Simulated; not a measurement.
# Surface energy and energy per layer of unrelaxed Ir(110) from slabs of 5, 8 and 10 layers

I want the surface energy of Ir(110) from total energies of slabs, and there are two ways to remove the bulk part. I can take a bulk energy from a separate run, or let the slabs supply their own through the growth of their energy with thickness. A small error in the bulk energy is multiplied by the number of layers, so the choice matters. A slab of 13 layers, left out of the fit, serves as the check.

## The straight line

For a slab of $N$ layers, one atom a layer, I write

$$E(N)=N\varepsilon+2A\gamma+\Delta(N),$$

where $\varepsilon$ is the energy of a bulk-like layer, $A$ the area of the surface cell and $\gamma$ the surface energy. The factor 2 counts the two faces, which are equivalent in an unrelaxed cut. The remainder $\Delta(N)$ is the interaction between the faces. It dies out as the slab thickens, since an added layer then finds bulk surroundings. I drop it, which leaves a line of slope $\varepsilon$ and intercept $2A\gamma$.

Dropping it at five layers is the risky step. The layers of this open face lie close together, so five of them make a thin slab.

| quantity | symbol | value | unit | origin |
| --- | --- | --- | --- | --- |
| total energy of the slab of 5 layers, one atom a layer | $E_{5}$ | −59672.5367 | eV | computed [1] |
| total energy of the slab of 8 layers, one atom a layer | $E_{8}$ | −95478.5105 | eV | computed [1] |
| total energy of the slab of 10 layers, one atom a layer | $E_{10}$ | −1.193491018×10⁵ | eV | computed [1] |
| area of the surface cell | $A$ | 10.43 | Å² | from the cell, at the measured lattice constant |
| round value near the energy a layer, taken off to keep the numbers small | $\varepsilon_0$ | −11935.31 | eV | chosen origin |
| energy an atom of bulk Ir, separate run at its relaxed volume | $\varepsilon'$ | −11935.3106 | eV | computed [2] |

[1] Computed: unnamed code, plane-wave DFT, PBE, built-in PAW.

[2] Computed: unnamed code, plane-wave PAW DFT, PBE; relaxation of a reference phase for chemical potentials.

Constants: 16.0218 J/m² per eV/Å².

The energies are computed ones, from plane-wave DFT with the PBE functional. Starting structures of one or more of the runs came from the Crystallography Open Database.

## Fitting three slabs

The energies are huge and the differences of interest tiny, so I first subtract $N\varepsilon_0$. This shifts the slope by a known amount and leaves the intercept alone. With $y_N=E(N)-N\varepsilon_0$,

$$y_5=-59672.5367-5\times(-11935.31)=4.0133\ \text{eV},$$

$$y_8=-95478.5105-8\times(-11935.31)=3.9695\ \text{eV},$$

$$y_{10}=-119349.1018-10\times(-11935.31)=3.9982\ \text{eV}.$$

The means are

$$\bar N=\frac{5+8+10}{3}=7.6667,\qquad \bar y=\frac{4.0133+3.9695+3.9982}{3}=3.9937\ \text{eV},$$

and the spread in thickness is

$$S_{NN}=(5-7.6667)^2+(8-7.6667)^2+(10-7.6667)^2=12.667.$$

In the least-squares slope, the slabs of 5 and 8 layers together contribute $-0.06033$ eV to the numerator and the slab of 10 layers $0.01050$ eV:

$$s=\frac{\sum_i(N_i-\bar N)(y_i-\bar y)}{S_{NN}}=\frac{-0.06033+0.01050}{12.667}=-0.00393\ \text{eV}.$$

The energy of a bulk-like layer is therefore

$$\varepsilon=\varepsilon_0+s=-11935.31-0.00393=-11935.3139\ \text{eV}.$$

The intercept and the surface energy follow:

$$2A\gamma=\bar y-\bar N s=3.9937-7.6667\times(-0.00393)=4.024\ \text{eV},$$

$$\gamma=\frac{4.024}{2\times10.43}\times16.0218=3.09\ \text{J/m}^2.$$

For 13 layers the line gives

$$y_{13}=4.024+13\times(-0.00393)=3.973\ \text{eV},$$

so the predicted total energy is $13\varepsilon_0+3.973$ eV.

## Putting in a separate bulk energy

With an outside value $\varepsilon'$, the estimate becomes

$$\gamma'(N)=\frac{E(N)-N\varepsilon'}{2A}=\gamma+\frac{N(\varepsilon-\varepsilon')}{2A}.$$

Any mismatch makes it drift with thickness without ever settling. The fitted slope gives

$$\varepsilon-\varepsilon'=-11935.3139+11935.3106=-0.0033\ \text{eV}=-3.3\ \text{meV}.$$

For the slab of 10 layers, $E_{10}-10\varepsilon'=4.004$ eV, hence

$$\gamma'=\frac{4.004}{2\times10.43}\times16.0218=3.08\ \text{J/m}^2,$$

with a predicted drift for each added layer of

$$\frac{d\gamma'}{dN}=\frac{-0.0033}{2\times10.43}\times16.0218=-0.0025\ \text{J/m}^2.$$

| step | symbol | value | unit |
| --- | --- | --- | --- |
| energy of 5 layers less 5 ε₀ | $y_{5}$ | 4.0133 | eV |
| energy of 8 layers less 8 ε₀ | $y_{8}$ | 3.9695 | eV |
| energy of 10 layers less 10 ε₀ | $y_{10}$ | 3.9982 | eV |
| mean number of layers | $\bar N$ | 7.6667 | – |
| mean of y | $\bar y$ | 3.9937 | eV |
| sum of squared deviations of N | $S_{NN}$ | 12.667 | – |
| slope of y against N | $s$ | −0.00393 | eV |
| energy of a bulk-like layer | $\varepsilon$ | −11935.3139 | eV |
| intercept: energy of the two faces | $2A\gamma$ | 4.024 | eV |
| surface energy | $\gamma$ | 3.09 | J/m² |
| predicted energy of 13 layers less 13 ε₀ | $y_{13}$ | 3.973 | eV |
| slope less separate bulk energy | $\varepsilon - \varepsilon'$ | −3.3 | meV |
| estimate from the slab of 10 layers with the separate bulk energy | $\gamma'$ | 3.08 | J/m² |
| drift of that estimate an added layer | $d\gamma'/dN$ | −0.0025 | J/m² |

## The check, and the slab that spoils the fit

| quantity | by hand | reference | unit | hand value less reference |
| --- | --- | --- | --- | --- |
| energy of the 13-layer slab less 13 ε₀ | 3.973 | 4.032 (a) | eV | −0.059 |
| surface energy | 3.09 | 2.99 (b) | J/m² | +0.10 (+3.3 %) |

(a) Full calculation, as in [1].

(b) Full calculation at the same level: line through the slabs of 10 and 13 layers.

Both references are calculations at the same level. The 13-layer energy comes out 0.059 eV too low and the surface energy 0.10 J/m² too high. The rest of the series shows why.

Slab energies: the other members of the series, which the estimate doesn't use (computed: unnamed code, plane-wave DFT, PBE, built-in PAW):

| layers | E − Nε₀ (eV) |
| --- | --- |
| 1 | 4.615 |
| 2 | 3.716 |
| 3 | 3.897 |
| 4 | 4.119 |
| 6 | 3.942 |

From 6 layers through 8 and 10 to 13, $y$ rises steadily, by roughly 14, 14 and 11 meV a layer. These four slabs lie on a common line to within some meV. Carried back to 5 layers, that line passes about 0.08 eV below the 5-layer slab. The 4-layer slab is higher still, and the 2-layer slab falls well below. This is $\Delta(N)$, changing sign as it decays, and at five layers it is not yet negligible.

Its effect on the fit can be sized. The fitted line is $\bar y+s(N-\bar N)$, so an error $\delta$ in $y_5$ moves it at thickness $N$ by

$$\delta\left[\frac13+\frac{(N-\bar N)(5-\bar N)}{S_{NN}}\right].$$

The bracket is about $-0.8$ at $N=13$ and $+1.9$ at $N=0$. With $\delta\approx0.08$ eV, the 13-layer prediction drops by about 0.06 eV and $\gamma$ rises by about 0.1 J/m². One slab thus accounts for both misses, in sign and in size.

The reference surface energy rests on only two slabs, one of which is also in my fit. A wobble of some meV in either is magnified three- to fourfold in the intercept, which makes one or two hundredths of a J/m², much less than the miss. I therefore trust 2.99 J/m² over my 3.09 J/m² as the value for these unrelaxed slabs.

The verdict on the separate bulk energy changes too. The thick slabs put $\varepsilon$ roughly 13 meV **above** $\varepsilon'$, not 3.3 meV below it. The real drift is then about $+0.01$ J/m² a layer, which over ten layers makes $\gamma'$ too high by about 0.1 J/m². Its agreement with my fitted value is a coincidence of two unrelated errors of similar size.

Strain explains the sign: the slabs are held at the measured lattice constant, while the bulk run was relaxed to its own minimum. The relaxed lattice constant is the larger by a little under one per cent. In a stiff metal such a misfit costs roughly 10 meV an atom, so strain may supply most of the difference; that share is a rough estimate, not a computed one. The two runs also differ in k mesh and smearing, and I can't separate those shares here.

## Where the line holds

For this face and these settings the linear law is good from about six layers up. Below that, the interaction of the faces takes over. All slabs must share one lattice constant, in-plane mesh and smearing; otherwise the slope is no longer a single bulk energy.

The law describes static energies. At finite temperature free energies, with their vibrational part, take their place. Relaxation lowers $\gamma$, more on an open face like this than on a close-packed one, and clean Ir(110) in fact reconstructs. PBE, for its part, tends to put the surface energies of metals too low. The value found here therefore belongs to the ideal cut within PBE, not to a real iridium surface.

Measured cost of this study's runs, whether or not they are used above (PBE, Ir, cutoff 420 eV):

| run | atoms | k-mesh | hardware | wall time |
| --- | --- | --- | --- | --- |
| SCF | 1 | 11×15×1 | 2 threads of Arm Neoverse N1, shared host | 20 s |
| SCF | 2 | 11×15×1 | 2 threads of Arm Neoverse N1, shared host | 26 s |
| SCF | 3 | 11×15×1 | 2 threads of Arm Neoverse N1, shared host | 43 s |
| SCF | 4 | 11×15×1 | 2 threads of Arm Neoverse N1, shared host | 64 s |
| SCF | 5 | 11×15×1 | 2 threads of Arm Neoverse N1, shared host | 86 s |
| SCF | 6 | 11×15×1 | 2 threads of Arm Neoverse N1, shared host | 2 min |
| SCF | 8 | 11×15×1 | 2 threads of Arm Neoverse N1, shared host | 3.2 min |
| SCF | 10 | 11×15×1 | 2 threads of Arm Neoverse N1, shared host | 5 min |
| SCF | 13 | 11×15×1 | 2 threads of Arm Neoverse N1, shared host | 8 min |
| cell relaxation | 1 | 17×17×17 | 4 threads of Arm Neoverse V2, overloaded host | 13 s |
